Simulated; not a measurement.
# Mg2Ge (Fm-3m): G0W0 under other settings

A base run on Mg2Ge (Fm-3m), then changed inputs.

Method: G0W0 on PBE, plane waves, PAW; PAW set soft_1.

The database entry behind the starting cell differs from later determinations by our own check (0.1 to 0.3 % short, probably kX units), so it need not match the best structure at ambient conditions.

### Step 1. Starting point

It takes space group Fm-3m (No. 225, cubic). Conventional cell: a = 6.378 Å, b = 6.378 Å, c = 6.378 Å, α = 90.00°, β = 90.00°, γ = 90.00°. Nearest to Mg lie 4 Ge at 2.76 Å. Nearest to Ge lie 8 Mg at 2.76 Å. Farther neighbours are not listed.

The cell and positions come from the Crystallography Open Database and are kept as given unless a step says otherwise.

### Step 2. The base run: 4×4×4 mesh, 193 empty bands, screening to 120 eV, plasmon pole, PAW set soft_1 files

G0W0 replaces the xc potential by the self-energy, built once from these orbitals. Only a window of levels is corrected, while the sums run over the empty bands that the input names. This step takes PAW set soft_1 files.

Contents of input.yaml:

```yaml
crystal:
  lattice:
    - [0.0, 3.189, 3.189]
    - [3.189, 0.0, 3.189]
    - [3.189, 3.189, 0.0]
  atoms:
    - { symbol: Mg, position: [0.25, 0.25, 0.25] }
    - { symbol: Mg, position: [0.75, 0.75, 0.75] }
    - { symbol: Ge, position: [0.0, 0.0, 0.0] }
kpoints:
  mp_grid: { grid: [4, 4, 4] }
hamiltonian:
  xc: pbe
  pseudopotentials: { kind: paw, paw: { folder: soft_1 } }
scf:
  occupations: { method: fixed }
gw:
  n_empty_bands: 193
  ecut_chi: 120
  qp_bands: [v2, c2]
  qp_kpoints: band_edges
  screening: { model: godby_needs }
```

Launch:

```bash
> dft run input.yaml --threads 24 --pin off --max-ram 82944MiB --backend cuda --events-out ev --progress --plain --runs-dir out --devices 1 --max-vram 78GiB
```

Numbers of over 12 decimals in the logs are rounded to 6 here.

Output:

```text
GPUs: using 1 of 1 available (devices: 1).
Engine: dft, aarch64-unknown-linux-gnu
Pseudopotentials: kind: paw
Pseudopotential: Mg, paw, valence charge 10, recommended cutoff 420 eV (normal), soft_1/Mg.paw
Pseudopotential: Ge, paw, valence charge 14, recommended cutoff 420 eV (normal), soft_1/Ge.paw
Functional definition: PBE
  parameter kappa = 0.804
  parameter beta = 0.066725
  exchange = pbe_x(kappa = kappa, mu = beta*pi^2/3)
  correlation = pbe_c(beta = beta)
device memory: the entry about to start is reckoned to put 2.5 GiB on a device that reports 172.1 GiB free (of which the cap on the GPU budget leaves the run 78.0 GiB)
GPU FFT provider: cuFFT
GPU libraries: cuBLAS 13.8.1, cuFFT 12.4.0, cuSOLVER 12.3.2
GPU matrix products: emulated (plane waves: as basis.precision tells), large ones in fixed point in workspaces of 1.00 GiB
Crystal: 3 atoms, lattice volume = 64.862 Å³
Basis set: ecut = 420 eV, 1243 PW (Γ)
Bands: 21, of which v1, the nominal top of the filled ones, is band 17 counted from 1 (16 counted from 0)
Symmetry: 48 space group operations
Space group: Fm-3m (ITA 225), of the structure as read, at distance tolerance 4.0e-5 Å
k-points: 8 of 64
Non-local potential: Mg, projectors of the file, l = 0: 3, l = 1: 2, l = 2: 1
Non-local potential: Ge, projectors of the file, l = 0: 2, l = 1: 2, l = 2: 3, l = 3: 1
PAW form: soft (Blöchl's): semilocal exchange-correlation on the pseudo side does not see the compensation charge
PAW one-centre angular grid: Mg, 110 points (default); XC on 64 Gauss nodes
PAW one-centre angular grid: Ge, 590 points (default); XC on 64 Gauss nodes
Initial density: superposition of atomic densities (chi_scale 0.1, normalization cell, long waves kept (reshape's long-wave potential 0.00 eV rms))
Initial wavefunctions: pseudopotential atomic-orbital guess
GPU buffer pool allocated for 32768 grid points (all kernels)
GPU transforms: local potential and band sums: pruned to the plane-wave sphere, on 30×32×32
Functional: x = pbe(κ = 0.804, μ = 0.219515), c = pbe(β = 0.066725)
SCF iter   1: F=—  HF=-8143.286061 eV  |F-HF|=—  |Δ(HF+E_count)|=         —  Δρ=3.38e-2  dr2=6.19e-1  ethr=3.10e-3  ⟨swp⟩=4.9  Hψ=666  notcnv=0  defer=9
preconditioner: auto → none  [insulator: Δε(μ)=0.250 eV  Ē_g=7.455 eV  n_scr=14 (ndim 8)  ℏωp=13.0 eV  f_vac=0.000  ε∞_Penn≈4.1]
SCF iter   2: F=—  HF=-8143.214597 eV  |F-HF|=—  |Δ(HF+E_count)|=   7.15e-2  Δρ=1.43e-2  dr2=1.01e-1  ethr=1.82e-3  ⟨swp⟩=2.0  Hψ=319  notcnv=0  defer=10
SCF iter   3: F=—  HF=-8143.237818 eV  |F-HF|=—  |Δ(HF+E_count)|=   2.32e-2  Δρ=2.99e-3  dr2=4.39e-3  ethr=2.96e-4  ⟨swp⟩=2.0  Hψ=259  notcnv=0  defer=12
SCF iter   4: F=—  HF=-8143.237716 eV  |F-HF|=—  |Δ(HF+E_count)|=   1.02e-4  Δρ=1.36e-3  dr2=5.97e-4  ethr=1.29e-5  ⟨swp⟩=2.0  Hψ=268  notcnv=0  defer=12
[...]
E_nonlocal   = 607.978826
  E_hartree    = 2262.127389
  E_xc         = -124.924769
  E_vxc        = -133.946377  (∫ρ·V_xc dr)
  E_paw        = -2616.239241  (= ΣΔE_a)
  E_vpaw       = -380.361207  (= ΣTr[D̂ρ^β])
  E_aug_tail   = -0.000322  (compensation charges beyond the density's cutoff)
  E_ewald      = -2802.530551
  E_smearing   = -0.000000  (= −TS)
  E_closure    = -0.000000  (closes the sum)
  Σ components = -8143.237907   (vs F -8143.237907, Δ=0.00e0)
--- Band table (eV; the first three rows and the last of 8) ---
  k-point 0: bands = [... 13 lower, -2.8211, 6.9369, 6.9369, 6.9369, 7.9880, 9.7247, 9.7247, 9.7247]
  k-point 1: bands = [... 13 lower, -2.3224, 3.9199, 6.4874, 6.4874, 8.3264, 10.1600, 10.1600, 11.7162]
  k-point 2: bands = [... 13 lower, -1.5664, 2.0547, 6.1964, 6.1964, 7.9291, 9.6580, 9.6580, 11.7378]
  k-point 7: bands = [... 13 lower, -1.0658, 3.2339, 3.2339, 4.2080, 9.6950, 10.6409, 10.6935, 10.6935]
--- G₀W₀: ω_p = 26.8844 eV, 64 q-points, 193 empty bands' worth ---
  eigenvalues of the whole cell's RPA ε∞ on this k-mesh (on a slab, of 1 + 4πα/V) = 37.8001, 37.8001, 37.8001; static W/v taken at q = 0 is 0.026455
  GN-PPA: 803280/2380581 pairs with Re ω̃² < 0 across q-mesh
  bands read: the sum over 210 bands ends inside a degenerate multiplet in 1 slot, whose members it reads at an even weight; the widest, k=0: bands 209 to 211 (counted from 1) at 2/3 each
  gw.qp_kpoints: band_edges: 6 of 8 stored k-points solved, in 1 pass; an edge of the gap read off the rows below is read off those points alone
    valence top: of the k-points left out ik 5 came nearest to being solved in a further pass, in band 17 (counted from 1, as in the quasiparticle table): it holds the edge there only if its correction is more favourable than any solved in that band by at least 0.840 eV; those differ by 0.098 eV
    conduction bottom: of the k-points left out ik 5 came nearest to being solved in a further pass, in band 18 (counted from 1, as in the quasiparticle table): it holds the edge there only if its correction is more favourable than any solved in that band by at least 1.669 eV; those differ by 0.323 eV
    ik  band        ε_KS         Σx   Σc(E_QP)       V_xc       Z   E_QP_lin       E_QP  E_QP is
     0    16      6.9369   -13.1164     0.7714   -11.8031  0.7725     6.3932     6.3949  root
     0    17      6.9369   -13.1164     0.7714   -11.8031  0.7725     6.3932     6.3949  root
     0    18      7.9880    -7.9977    -3.9673   -12.0701  0.7793     8.0932     8.0931  root
     0    19      9.7247    -6.2251    -4.0902   -10.2189  0.7744     9.6283     9.6282  root
     1    16      6.4874   -13.0656     0.8864   -11.6214  0.7700     5.9277     5.9296  root
     1    17      6.4874   -13.0656     0.8864   -11.6214  0.7700     5.9277     5.9296  root
     1    18      8.3264    -7.2842    -3.9442   -11.2381  0.7768     8.3361     8.3361  root
     1    19     10.1600    -5.7729    -4.2569    -9.9193  0.7745    10.0497    10.0497  root
[...]
6    16      4.9103   -13.1297     1.5593   -10.9302  0.7576     4.2651     4.2702  root
     6    17      4.9103   -13.1297     1.5593   -10.9302  0.7576     4.2651     4.2702  root
     6    18      7.0431    -5.0799    -3.5150    -8.3769  0.7853     6.8255     6.8251  root
     6    19      7.4510    -6.6920    -3.6257   -10.2158  0.7786     7.3492     7.3491  root
[key lines of the parts left out:]
SCF converged after 7 iterations
Free energy (F): -8143.237907 eV
Fermi energy:    6.936928 eV
```

Wall time 3.2 s (1 × NVIDIA GB200 (shared by 2 runs) with 24 threads of Arm Neoverse V2, shared host); peak memory 1.2 GiB; 8.8 s of CPU time.

This step gave:

```yaml
bands_summed: 210
plasmon_pole_fit_frequency: 26.88 eV
rpa_eps_infinity_on_this_mesh_eigenvalues: 37.80, 37.80, 37.80
plane_waves_in_the_screening_matrix: 181
q_points_in_the_mesh: 64
g0w0_gap_on_the_mesh: 0.4302 eV
k_of_the_valence_top: 0, 0, 0
k_of_the_conduction_bottom: 0, -0.5, -0.5
starting_gap_on_the_mesh: 0.1062 eV
z_at_the_valence_top: 0.7725
z_at_the_conduction_bottom: 0.7853
least_direct_g0w0_gap_on_the_computed_points: 1.698 eV
```

The gap on the mesh goes from 0.11 eV to 0.43 eV, a correction of +0.32 eV. Between the two edge states, bare exchange in place of the xc potential would open the gap by 4.61 eV, and correlation takes back 4.29 eV.

### Step 3. Variant: plasmon pole at a typed frequency

Edit input.yaml of step 2 so:

```diff
@@ -17,4 +17,4 @@
 gw:
-  n_empty_bands: 193
-  ecut_chi: 120
+  n_empty_bands: 147
+  ecut_chi: 100
   qp_bands: [v2, c2]
@@ -22 +22,2 @@
   screening: { model: godby_needs }
+  plasmon_pole_fit_frequency: 10
```

Output:

```text
GPUs: using 1 of 1 available (devices: 1).
[...]
GPU FFT provider: cuFFT
GPU libraries: cuBLAS 13.8.1, cuFFT 12.4.0, cuSOLVER 12.3.2
[...]
Crystal: 3 atoms, lattice volume = 64.862 Å³
Basis set: ecut = 420 eV, 1243 PW (Γ)
Bands: 21, of which v1, the nominal top of the filled ones, is band 17 counted from 1 (16 counted from 0)
[... 1 set-up line as in the run before ...]
[...]
k-points: 8 of 64
[...]
GPU buffer pool allocated for 32768 grid points (all kernels)
[...]
SCF iter   1: F=—  HF=-8143.286061 eV  |F-HF|=—  |Δ(HF+E_count)|=         —  Δρ=3.38e-2  dr2=6.19e-1  ethr=3.10e-3  ⟨swp⟩=4.9  Hψ=666  notcnv=0  defer=9
[...]
SCF iter   7: F=-8143.237907 eV  HF=-8143.237907 eV  |F-HF|=4.92e-9  |Δ(HF+E_count)|=   2.33e-7  Δρ=4.21e-6  dr2=5.36e-9  ethr=2.94e-10  ⟨swp⟩=5.9  Hψ=652  notcnv=0
SCF 1 converged in 7 iterations: F = -8143.237907 eV  dr2 = 5.36e-9
[...]
NSCF: frozen V_eff on 8 k-points
[...]
G₀W₀ screening: q 1/8
[... further progress lines ...]
[...]
SCF converged after 7 iterations
Free energy (F): -8143.237907 eV
[...]
Internal energy: -8143.237907 eV  (E = F + TS)
E sigma→0 (E₀):  -8143.237907 eV
Fermi energy:    6.936928 eV
[...]
--- Band table (eV; the first three rows and the last of 8) ---
  k-point 0: bands = [... 13 lower, -2.8211, 6.9369, 6.9369, 6.9369, 7.9880, 9.7247, 9.7247, 9.7247]
  k-point 1: bands = [... 13 lower, -2.3224, 3.9199, 6.4874, 6.4874, 8.3264, 10.1600, 10.1600, 11.7162]
  k-point 2: bands = [... 13 lower, -1.5664, 2.0547, 6.1964, 6.1964, 7.9291, 9.6580, 9.6580, 11.7378]
  k-point 7: bands = [... 13 lower, -1.0658, 3.2339, 3.2339, 4.2080, 9.6950, 10.6409, 10.6935, 10.6935]
--- G₀W₀: ω_p = 10.0000 eV, 64 q-points, 147 empty bands' worth ---
[...]
GN-PPA: 502060/1384459 pairs with Re ω̃² < 0 across q-mesh
[...]
0    16      6.9369   -13.1164     0.9817   -11.8031  0.7541     6.6045     6.6053  root
     0    17      6.9369   -13.1164     0.9817   -11.8031  0.7541     6.6045     6.6053  root
     0    18      7.9880    -7.9977    -3.7825   -12.0701  0.7622     8.2784     8.2779  root
     0    19      9.7247    -6.2251    -3.9594   -10.2189  0.7520     9.7591     9.7590  root
     1    16      6.4874   -13.0656     1.0944   -11.6214  0.7511     6.1367     6.1376  root
     1    17      6.4874   -13.0656     1.0944   -11.6214  0.7511     6.1367     6.1376  root
     1    18      8.3264    -7.2842    -3.7801   -11.2381  0.7565     8.5003     8.5002  root
     1    19     10.1600    -5.7729    -4.1219    -9.9193  0.7510    10.1846    10.1847  root
[...]
6    16      4.9103   -13.1297     1.7701   -10.9302  0.7356     4.4816     4.4809  root
     6    17      4.9103   -13.1297     1.7701   -10.9302  0.7356     4.4816     4.4809  root
     6    18      7.0431    -5.0799    -3.3481    -8.3769  0.7671     6.9921     6.9921  root
     6    19      7.4510    -6.6920    -3.4646   -10.2158  0.7615     7.5101     7.5101  root
```

It took 3 s on 1 × NVIDIA GB200 (shared by 2 runs) with 24 threads; peak memory 1.2 GiB.

The G0W0 gap on the mesh is 0.387 eV.

Against the base:

| setting | base | variant |
| --- | --- | --- |
| empty bands | 193 | 147 |
| screening cutoff (eV) | 120 | 100 |
| plasmon pole fit frequency | - | 10 |

| quantity | variant | base |
| --- | --- | --- |
| starting gap on the mesh | 0.106 | 0.106 |
| G0W0 gap on the mesh | 0.387 | 0.430 |
| least direct G0W0 gap on the computed points | 1.673 | 1.698 |
| Z at the valence top | 0.754 | 0.773 |
| Z at the conduction bottom | 0.767 | 0.785 |

### Step 4. What came out

```json
{"base": "0.43 eV, 3.2 s", "plasmon pole at a typed frequency": "0.39 eV, 3 s"}
```

What this shows: Plasmon pole at a typed frequency: the gap moves by −0.04 eV. The variant differs from the base in empty bands, screening cutoff and plasmon pole fit frequency together, so the change can't be laid to one of them. All runs here use a coarse mesh and modest cutoffs; they test settings and are not final values. The 4×4×4 mesh is coarse for this cell (its supercell is 18 Å along the shortest edge). The RPA ε∞ on it, from the PBE start, is 37.80; such meshes misread the long-range screening, most where the gap is narrow. The RPA ε∞ on this mesh reaches over 25; with a narrow direct gap a coarse mesh can overstate it, and the correction is then too small. The many-body steps are scalar-relativistic: spin-orbit coupling is not in them.

[Paths, hosts, dates, memory and timing lines, banners, echoed tables and standing remarks are left out of the program output.]

[Logs are printed without paths, hosts, clocks, repeated set-up lines and the standing remarks that a program may print on its own settings, such as how far it seeks lower states.]

[Runs of the session that timed out or met a known fault of the program may be left out.]

[Cells called generated may have been cut or substituted from an entry of the Crystallography Open Database or the Materials Project.]

[Hosts, paths, dates, database ids (printed as entryN), source tags and the programs' standing remarks are cut or masked in the printed files.]
